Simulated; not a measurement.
# Optical spectrum of SrSn2N2 (model structure), level by level, part 2 of 2

Aim: to see which settings the spectrum of SrSn2N2 (model structure) depends on, and what each costs. The structure is a model built here, which may or may not match a known phase.

DFT, PBE, plane-wave PAW, default files, scalar-relativistic, independent-particle optical response without local fields.

So far. Step 4 (Spin-orbit coupling): The static polarisability hardly moves (7.363 to 7.376 Å), the least direct gap stays at 1.78 eV, the onset stays at 1.78 eV and the strongest peak stays at 4.16 eV, at 12 times the base run's time. Step 5 (Functional PBEsol): The static polarisability goes from 7.36 to 7.53 Å, the least direct gap goes from 1.78 to 1.74 eV, the onset goes from 1.78 to 1.74 eV and the strongest peak goes from 4.16 to 4.13 eV, at about the same cost.

## (6) A changed input

In this try the input is made faulty on purpose, to show what that does.

This step: DFT, PBE, plane-wave PAW, default files, scalar-relativistic, independent-particle optical response without local fields.

Input file input.yaml:

```yaml
crystal:
  lattice:
    - [3.4720377489, 5.7e-09, 0.0]
    - [-1.7360188794, 3.0068728906, 0.0]
    - [0.0, 0.0, 20.84]
  atoms:
    - { symbol: Sn, position: [0.0, 0.0, 0.3599535614] }
    - { symbol: Sn, position: [0.3333333333, 0.6666666667, 0.6400464386] }
    - { symbol: Sr, position: [0.6666666667, 0.3333333333, 0.5] }
    - { symbol: "N", position: [0.0, 0.0, 0.5808130106] }
    - { symbol: "N", position: [0.3333333333, 0.6666666667, 0.4191869894] }
kpoints:
  mp_grid: { grid: [9, 9, 1] }
scf:
  occupations: { method: fixed }
  max_iter: 60
hamiltonian:
  xc: pbe
  pseudopotentials: { kind: paw }
output:
  optics:
    e_range: [0, 15]
    de: 0.05
    sigma: 0.15
    nscf_kmesh: { grid: [12, 12, 1] }
    bands: { spectra_wanted_up_to: 15 }
    scissors: -8.0
```

On the command line:

```
dft run input.yaml --threads 4 --pin off --max-ram 8192MiB --backend cpu --events-out ev --progress --plain --runs-dir out
```

Numbers of over 12 decimals in the logs are rounded to 6 here.

The program printed:

```text
Engine: dft, aarch64-unknown-linux-gnu
Pseudopotentials: kind: paw
Pseudopotential: Sn, paw, valence charge 14, recommended cutoff 420 eV (normal), Sn.paw
Pseudopotential: Sr, paw, valence charge 10, recommended cutoff 420 eV (normal), Sr.paw
Pseudopotential: N, paw, valence charge 5, recommended cutoff 420 eV (normal), N.paw
Functional definition: PBE
  parameter kappa = 0.804
  parameter beta = 0.066725
  exchange = pbe_x(kappa = kappa, mu = beta*pi^2/3)
  correlation = pbe_c(beta = beta)
Crystal: 5 atoms, lattice volume = 217.569 Å³
Basis set: ecut = 420 eV, 4251 PW (Γ)
Bands: 29, of which v1, the nominal top of the filled ones, is band 24 counted from 1 (23 counted from 0)
Symmetry: 12 space group operations
Space group: P-3m1 (ITA 164), of the structure as read, at distance tolerance 6.0e-5 Å
k-points: 12 of 81
Non-local potential: Sn, projectors of the file, l = 0: 2, l = 1: 2, l = 2: 2, l = 3: 2
Non-local potential: Sr, projectors of the file, l = 0: 3, l = 1: 2, l = 2: 2
Non-local potential: N, projectors of the file, l = 0: 2, l = 1: 2, l = 2: 1
PAW form: soft (Blöchl's): semilocal exchange-correlation on the pseudo side does not see the compensation charge
PAW one-centre angular grid: Sn, 590 points (default); XC on 64 Gauss nodes
PAW one-centre angular grid: Sr, 110 points (default); XC on 64 Gauss nodes
PAW one-centre angular grid: N, 110 points (default); XC on 64 Gauss nodes
Initial density: superposition of atomic densities (neutral atoms: chi_scale 0, normalization atom), corrected by the library's trained network
Initial wavefunctions: pseudopotential atomic-orbital guess
Functional: x = pbe(κ = 0.804, μ = 0.219515), c = pbe(β = 0.066725)
SCF iter   1: F=—  HF=-16361.528043 eV  |F-HF|=—  |Δ(HF+E_count)|=         —  Δρ=2.23e-3  dr2=6.55e-2  ethr=1.77e-3  ⟨swp⟩=6.0  Hψ=1593  notcnv=0  defer=36
preconditioner: auto → Resta (q_TF=auto, 2.121 Å⁻¹)  ε∞=2.0  [insulator: Δε(μ)=1.898 eV  Ē_g=16.729 eV  n_scr=32 (ndim 8)  ℏωp=17.1 eV  f_vac=0.530  ε∞_Penn≈2.0  vacuum switching on, ρ_ref=2.0e-2 e/Å³]
SCF iter   2: F=—  HF=-16361.519359 eV  |F-HF|=—  |Δ(HF+E_count)|=   8.68e-3  Δρ=1.72e-3  dr2=2.45e-2  ethr=1.36e-4  ⟨swp⟩=3.2  Hψ=593  notcnv=0  defer=36
SCF iter   3: F=—  HF=-16361.516706 eV  |F-HF|=—  |Δ(HF+E_count)|=   2.65e-3  Δρ=9.62e-4  dr2=3.25e-3  ethr=5.11e-5  ⟨swp⟩=2.7  Hψ=436  notcnv=0  defer=36
SCF iter   4: F=—  HF=-16361.516482 eV  |F-HF|=—  |Δ(HF+E_count)|=   2.23e-4  Δρ=3.94e-4  dr2=2.55e-4  ethr=6.77e-6  ⟨swp⟩=2.1  Hψ=438  notcnv=0  defer=36
SCF iter   5: F=—  HF=-16361.516628 eV  |F-HF|=—  |Δ(HF+E_count)|=   1.46e-4  Δρ=1.11e-4  dr2=1.98e-5  ethr=5.32e-7  ⟨swp⟩=2.2  Hψ=506  notcnv=0  defer=36
SCF iter   6: F=—  HF=-16361.516643 eV  |F-HF|=—  |Δ(HF+E_count)|=   1.56e-5  Δρ=2.14e-5  dr2=8.29e-7  ethr=4.12e-8  ⟨swp⟩=2.5  Hψ=587  notcnv=0  defer=34
SCF iter   7: F=—  HF=-16361.516729 eV  |F-HF|=—  |Δ(HF+E_count)|=   8.54e-5  Δρ=5.56e-6  dr2=5.72e-8  ethr=1.73e-9  ⟨swp⟩=2.1  Hψ=642  notcnv=0  defer=29
SCF iter   8: F=—  HF=-16361.516729 eV  |F-HF|=—  |Δ(HF+E_count)|=   3.64e-8  Δρ=1.15e-6  dr2=2.46e-9  ethr=1.19e-10  ⟨swp⟩=2.0  Hψ=612  notcnv=0  defer=29
SCF iter   9: F=—  HF=-16361.516729 eV  |F-HF|=—  |Δ(HF+E_count)|=   3.62e-9  Δρ=2.10e-7  dr2=9.19e-11  ethr=5.12e-12  ⟨swp⟩=2.6  Hψ=672  notcnv=0  defer=29
SCF iter  10: F=-16361.516729 eV  HF=-16361.516729 eV  |F-HF|=5.46e-12  |Δ(HF+E_count)|=  6.00e-11  Δρ=3.66e-8  dr2=2.11e-12  ethr=1.00e-12  ⟨swp⟩=14.6  Hψ=1985  notcnv=0
SCF 1 converged in 10 iterations: F = -16361.516729 eV  dr2 = 2.11e-12
[...]
NSCF: frozen V_eff on 19 k-points
WARN: output.optics: the band pass at 122 bands failed: optics analysis refused: output.optics.scissors = -8 eV cannot be applied: the least direct gap is 1.782515 eV, at k = (0.000000, -0.500000, 0.000000) in fractional coordinates (k-point 6, solve channel 0, both counted from 0), and the shift would move that transition to zero photon energy or below. Give a shift above -1.782515 eV, or none. The run goes on with spectra that are summed over 29 bands without it; where that sum gives spectra that were to be completed, the notice optics_band_completion says what they give
NSCF: frozen V_eff on 19 k-points
WARN: output.optics: not made: optics analysis refused: output.optics.scissors = -8 eV cannot be applied: the least direct gap is 1.782515 eV, at k = (0.000000, -0.500000, 0.000000) in fractional coordinates (k-point 6, solve channel 0, both counted from 0), and the shift would move that transition to zero photon energy or below. Give a shift above -1.782515 eV, or none. The run goes on to what it still can, and will not end as completed
SCF converged after 10 iterations
Free energy (F): -16361.516729 eV
Harris-Foulkes:  -16361.516729 eV  (|F-HF|=5.46e-12)
Internal energy: -16361.516729 eV  (E = F + TS)
E sigma→0 (E₀):  -16361.516729 eV
Fermi energy:    1.062061 eV
--- Per-component energies (eV) ---
  E_band       = -607.808182
  E_kinetic    = 875.745115
  E_local      = -27640.475622  (includes V_loc(G=0)·N_el)
  E_nonlocal   = 228.960971
  E_hartree    = 13610.396845
  E_xc         = -1059.645391
  E_vxc        = -507.914325  (∫ρ·V_xc dr)
  E_paw        = -11218.779446  (= ΣΔE_a)
  E_vpaw       = -784.918262  (= ΣTr[D̂ρ^β])
  E_aug_tail   = 0.000178  (compensation charges beyond the density's cutoff)
  E_ewald      = 8842.280621
  E_smearing   = -0.000000  (= −TS)
  E_closure    = 0.000000  (closes the sum)
  Σ components = -16361.516729   (vs F -16361.516729, Δ=0.00e0)
--- Band table (eV; the first three rows and the last of 12) ---
  k-point 0: bands = [... 20 lower, -0.0041, 0.4472, 0.4472, 1.0621, 2.9593, 3.5367, 5.2059, 6.1773, ... 1 higher]
  k-point 1: bands = [... 20 lower, -0.0763, 0.2734, 0.3098, 1.0229, 3.5950, 3.8587, 5.3164, 6.1526, ... 1 higher]
  k-point 2: bands = [... 20 lower, -0.3035, 0.0296, 0.5061, 0.8835, 4.2016, 4.6159, 5.2064, 5.5860, ... 1 higher]
  k-point 11: bands = [... 20 lower, -1.0777, -1.0777, 0.9169, 0.9169, 3.6607, 3.9003, 4.9759, 4.9759, ... 1 higher]
Error: optics analysis refused: output.optics.scissors = -8 eV cannot be applied: the least direct gap is 1.782515 eV, at k = (0.000000, -0.500000, 0.000000) in fractional coordinates (k-point 6, solve channel 0, both counted from 0), and the shift would move that transition to zero photon energy or below. Give a shift above -1.782515 eV, or none
```

Run time: 10 s. Hardware: 4 threads of Arm Neoverse V2, shared host; peak memory 0.74 GiB.

In the SCF lines HF is the Harris–Foulkes energy and dr2 the Hartree energy of the density residual, in eV; the loop may stop once dr2 is under the threshold and the program's other checks hold. Hψ counts applications of the Hamiltonian.

The run ended with an error after its SCF cycle had converged; no result of it is taken.

The program's message: “Error: optics analysis refused: output.optics.scissors = -8 eV cannot be applied: the least direct gap is 1.782515 eV, at k = (0.000000, -0.500000, 0.000000) in fractional coordinates (k-point 6, solv …”

The fault put into the input: a negative scissors shift larger than the direct gap (output.optics.scissors = -8.0).

The cure is to go back to the base run's input.

## (7) Coarser mesh, 9×9×1

The spectrum is a sum over the zone, so the mesh is the first thing to converge.

Edit input.yaml of step 6 so:

```diff
@@ -15,3 +15,2 @@
   occupations: { method: fixed }
-  max_iter: 60
 hamiltonian:
@@ -24,4 +23,3 @@
     sigma: 0.15
-    nscf_kmesh: { grid: [12, 12, 1] }
+    nscf_kmesh: { grid: [9, 9, 1] }
     bands: { spectra_wanted_up_to: 15 }
-    scissors: -8.0
```

The program printed:

```text
[...]
Crystal: 5 atoms, lattice volume = 217.569 Å³
Basis set: ecut = 420 eV, 4251 PW (Γ)
Bands: 29, of which v1, the nominal top of the filled ones, is band 24 counted from 1 (23 counted from 0)
[...]
k-points: 12 of 81
[...]
SCF 1 converged in 10 iterations: F = -16361.516729 eV  dr2 = 2.11e-12
[...]
SCF converged after 10 iterations
Free energy (F): -16361.516729 eV
[...]
Fermi energy:    1.062061 eV
[...]
(head of the table of spectra)
# eps_inf(xx yy zz) = 5.439266 5.439266 3.691523
# eps_inf_bands = all
# eps_inf_summed_bands(xx yy zz) = 5.383292 5.383292 3.635139
# eps_inf_completed(xx yy zz) = 5.439266 5.439266 3.691523
# k_sum = mesh_cells
# eps2_relative_error = 0.0008
# eps_inf_relative_error = 0.0038
# f_sum_n_eff(xx yy zz) = 27.834241 27.834241 27.774595 of n_electrons = 48.000000
# f_sum_n_eff_momentum_only(xx yy zz) = 25.369863 25.369863 25.285690
# n_bands = 78
# n_bands_set_by = photon_energy
# valid_up_to_ev = 21.551798
# evaluated_top_ev = 57.850000
# all_electron_strengths = true
# band_completion = completed
# lanczos_steps = 8
# wanted_up_to_ev = 15.000000
# change_inside_cells = 0.0010 (estimated)
```

Elapsed: 21 s, on 4 threads; peak memory 1 GiB; 80 s of CPU time.

Read-outs, printed or worked out from the files:

```
static polarisability along x                         : 7.362 Å
onset (0.5 % absorbance, or the direct gap if higher) : 1.897 eV
strongest absorbance peak                             : 4.164 eV
peak absorbance                                       : 26.72 %
least direct gap on the mesh                          : 1.897 eV
program's estimate of the k-sum error in Im epsilon   : 0.08 %
electrons in the f-sum                                : 27.83
```

The absorbance of the free sheet has structure finer than the step of the table below, so its rows give means over 0.5 eV, whole bins alone (the curve runs from 0 to 15 eV). Peaks (eV: height): base run 2.80: 24.5, 4.15: 26.7, 4.95: 23.2, 7.05: 17.3; coarser mesh, 9×9×1 2.80: 24.6, 4.15: 26.7, 4.95: 23.2, 7.05: 17.4.

The runs together. Absorbance of the free sheet against photon energy; means over each step:

```
photon energy (eV)  base run (%)  coarser mesh, 9×9×1 (%)
               1.0             0                        0
               1.5         0.135                    0.135
               2.0          2.34                     2.34
               2.5          10.6                     10.6
               3.0          18.3                     18.3
               3.5          15.3                     15.3
               4.0          22.3                     22.3
               4.5          21.4                     21.4
               5.0          21.9                     21.9
               5.5          14.7                     14.7
               6.0          12.9                     12.9
               6.5          16.2                     16.3
               7.0          16.3                     16.3
               7.5          11.6                     11.6
               8.0          8.70                     8.69
               8.5          9.76                     9.76
               9.0          9.04                     9.03
               9.5          8.17                     8.17
              10.0          5.33                     5.33
              10.5          4.89                     4.89
              11.0          4.58                     4.58
              11.5          5.49                     5.49
              12.0          5.26                     5.26
              12.5          4.20                     4.19
              13.0          4.14                     4.14
              13.5          3.88                     3.88
              14.0          4.25                     4.25
              14.5          5.07                     5.07
```

The static polarisability stays at 7.36 Å, the least direct gap goes from 1.78 to 1.90 eV, the onset goes from 1.78 to 1.90 eV and the strongest peak stays at 4.16 eV, at about the same cost.

## (8) Line width, 0.3 eV

The broadening is typed; it stands in for lifetimes and for the finite mesh, and it sets peak heights.

Edit input.yaml of step 7 so:

```diff
@@ -22,4 +22,4 @@
     de: 0.05
-    sigma: 0.15
-    nscf_kmesh: { grid: [9, 9, 1] }
+    sigma: 0.3
+    nscf_kmesh: { grid: [12, 12, 1] }
     bands: { spectra_wanted_up_to: 15 }
```

The program printed:

```text
[...]
Crystal: 5 atoms, lattice volume = 217.569 Å³
Basis set: ecut = 420 eV, 4251 PW (Γ)
Bands: 29, of which v1, the nominal top of the filled ones, is band 24 counted from 1 (23 counted from 0)
[...]
k-points: 12 of 81
[...]
SCF 1 converged in 10 iterations: F = -16361.516729 eV  dr2 = 2.11e-12
[...]
SCF converged after 10 iterations
Free energy (F): -16361.516729 eV
[...]
Fermi energy:    1.062061 eV
[...]
(head of the table of spectra)
# eps_inf(xx yy zz) = 5.451888 5.451888 3.695683
# eps_inf_bands = all
# eps_inf_summed_bands(xx yy zz) = 5.397418 5.397418 3.640889
# eps_inf_completed(xx yy zz) = 5.451888 5.451888 3.695683
# k_sum = mesh_cells
# eps2_relative_error = 0.0006
# eps_inf_relative_error = 0.0038
# f_sum_n_eff(xx yy zz) = 28.125931 28.125931 28.074025 of n_electrons = 48.000000
# f_sum_n_eff_momentum_only(xx yy zz) = 25.507395 25.507395 25.414526
# n_bands = 80
# n_bands_set_by = photon_energy
# valid_up_to_ev = 21.323559
# evaluated_top_ev = 59.100000
# all_electron_strengths = true
# band_completion = completed
# lanczos_steps = 8
# wanted_up_to_ev = 15.000000
# change_inside_cells = 0.0006 (estimated)
```

Run time: 24 s. Hardware: 4 threads; peak memory 1.1 GiB.

Numbers from this step:

- static polarisability along x: 7.383 Å
- onset (0.5 % absorbance, or the direct gap if higher): 1.783 eV
- strongest absorbance peak: 4.207 eV
- peak absorbance: 24.02 %
- least direct gap on the mesh: 1.783 eV
- bands summed: 80
- spectra valid up to: 21.32 eV
- program's estimate of the k-sum error in Im epsilon: 0.06 %
- electrons in the f-sum: 28.13

The absorbance of the free sheet has structure finer than the step of the table below, so its rows give means over 0.5 eV, whole bins alone (the curve runs from 0 to 15 eV). Peaks (eV: height): base run 2.80: 24.5, 4.15: 26.7, 4.95: 23.2, 7.05: 17.3; line width, 0.3 eV 2.85: 19.5, 4.20: 24.0, 6.90: 16.2.

The runs together. The absorbance of the free sheet by photon energy; means over each step:

```
photon energy (eV)  base run (%)  line width, 0.3 eV (%)
               1.0             0                 0.00142
               1.5         0.135                   0.299
               2.0          2.34                    2.49
               2.5          10.6                    11.2
               3.0          18.3                    17.8
               3.5          15.3                    15.7
               4.0          22.3                    21.7
               4.5          21.4                    22.2
               5.0          21.9                    21.1
               5.5          14.7                    15.4
               6.0          12.9                    13.4
               6.5          16.2                    15.8
               7.0          16.3                    15.8
               7.5          11.6                    12.0
               8.0          8.70                    9.13
               8.5          9.76                    9.52
               9.0          9.04                    9.11
               9.5          8.17                    7.96
              10.0          5.33                    5.58
              10.5          4.89                    4.89
              11.0          4.58                    4.69
              11.5          5.49                    5.37
              12.0          5.26                    5.19
              12.5          4.20                    4.35
              13.0          4.14                    4.10
              13.5          3.88                    3.89
              14.0          4.25                    4.28
              14.5          5.07                    5.09
```

The static polarisability goes from 7.36 to 7.38 Å, the least direct gap stays at 1.78 eV, the onset stays at 1.78 eV and the strongest peak goes from 4.16 to 4.21 eV, at about the same cost.

## (9) Runs side by side

Missteps, static runs and runs along another axis are left out of this table.

Times are for 4 threads of Arm Neoverse V2, shared host. The series side by side:

```
no.                  run  onset (0.5 % absorbance, or the direct gap if higher) (eV)  static polarisability along x (Å)  strongest absorbance peak (eV)     time  memory (GiB)
  1             spectrum                                                       1.783                              7.363                           4.164     24 s           1.2
  2  spin-orbit coupling                                                       1.775                              7.376                           4.161  4.6 min           2.1
  3    functional PBEsol                                                       1.745                              7.531                           4.130     23 s           1.2
  4  coarser mesh, 9×9×1                                                       1.897                              7.362                           4.164     21 s           1.0
  5   line width, 0.3 eV                                                       1.783                              7.383                           4.207     24 s           1.1
```

## (10) Summary of results

```
static polarisability along x                         : 7.36 Å
onset (0.5 % absorbance, or the direct gap if higher) : 1.78 eV
strongest absorbance peak                             : 4.16 eV
peak absorbance                                       : 26.7 %
```

The static polarisability, missteps apart, moves most in “functional PBEsol” (+2 %). It changes by under 1 % in “line width, 0.3 eV”, “spin-orbit coupling” and “coarser mesh, 9×9×1”. Lines 0.15 eV wide carry a tail of absorption under the direct gap, past the threshold already at 1.70 eV. Across the runs of step 9 the onset (0.5 % absorbance, or the direct gap if higher) runs from 1.74 eV (functional PBEsol) to 1.90 eV (coarser mesh, 9×9×1), while the wall time spans a factor of 13. Excitons and phonon-assisted transitions are missing, and so are local fields; PBE gaps are as a rule too small, which pulls the onset down and the polarisability up. In the base run ε includes the program's bounded estimate of what the bands above those summed add. Spin-orbit coupling is left out of the base run although heavy atoms are present. In the base run the cell is 20.8 Å high, and the in-plane polarisability is (ε − 1) times that height over 4π; a run in another cell uses its own height.

[Logs are printed without paths, hosts, clocks, repeated set-up lines and the standing remarks that a program may print on its own settings, such as how far it seeks lower states.]

[Hosts, paths, dates, database ids (printed as entryN), source tags and the programs' standing remarks are cut or masked in the printed files.]
